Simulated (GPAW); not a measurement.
Two runs on InP (F-43m).

The database entry behind the starting cell differs from later determinations by our own check (0.1 to 0.3 % short, probably kX units), so it need not match the best structure at ambient conditions.

```xyz
2
Lattice="0.0000 2.9305 2.9305 2.9305 0.0000 2.9305 2.9305 2.9305 0.0000" Properties=species:S:1:pos:R:3 pbc="T T T"
In    0.0000    0.0000    0.0000
P     1.4652    1.4652    1.4652
```

The cell and positions come from the Crystallography Open Database and are kept as given unless a step says otherwise.

The first (GPAW, G0W0 on PBE, PAW, 6×6×6 mesh, 209 bands, screening to 150 eV, Godby-Needs plasmon pole) moved the gap on the mesh from 0.71 eV to 1.35 eV.

Q: What gap does the second give (GPAW, G0W0 with rALDA vertex on PBE, PAW, 6×6×6 mesh, 97 bands, screening to 90 eV, Godby-Needs plasmon pole)?

1.38 eV, that is +0.02 eV from the first. 

These stock PAW sets were not made for GW.

In the G0W0 with rALDA vertex run levels were corrected at 1 k point alone, so a gap called «on the mesh» is the least over those, and an edge elsewhere would be missed.

Measured cost of this study's runs, whether or not they are used above (GPAW, PBE, InP, 2 atoms, k-mesh 6×6×6, cutoff 450 eV), all on 4 MPI ranks of Arm Neoverse V1, shared host:

| run | bands | screening cutoff | frequencies | wall time |
| --- | --- | --- | --- | --- |
| states at fixed density | 219 | – | – | 11 s |
| GW | 209 | 150 eV | plasmon pole | 9.5 min |
| GW | 97 | 90 eV | plasmon pole | 2.2 min |

Each time is that of one step. Some steps read the files of earlier runs, which need not all be listed here.

[Paths, hosts, dates, memory and timing lines, banners, echoed tables and standing remarks are left out of the program output.]

[Logs are printed without paths, hosts, clocks, repeated set-up lines and the standing remarks that a program may print on its own settings, such as how far it seeks lower states.]

[Runs of the session that timed out or met a known fault of the program may be left out.]

[Hosts, paths, dates, database ids (printed as entryN), source tags and the programs' standing remarks are cut or masked in the printed files.]
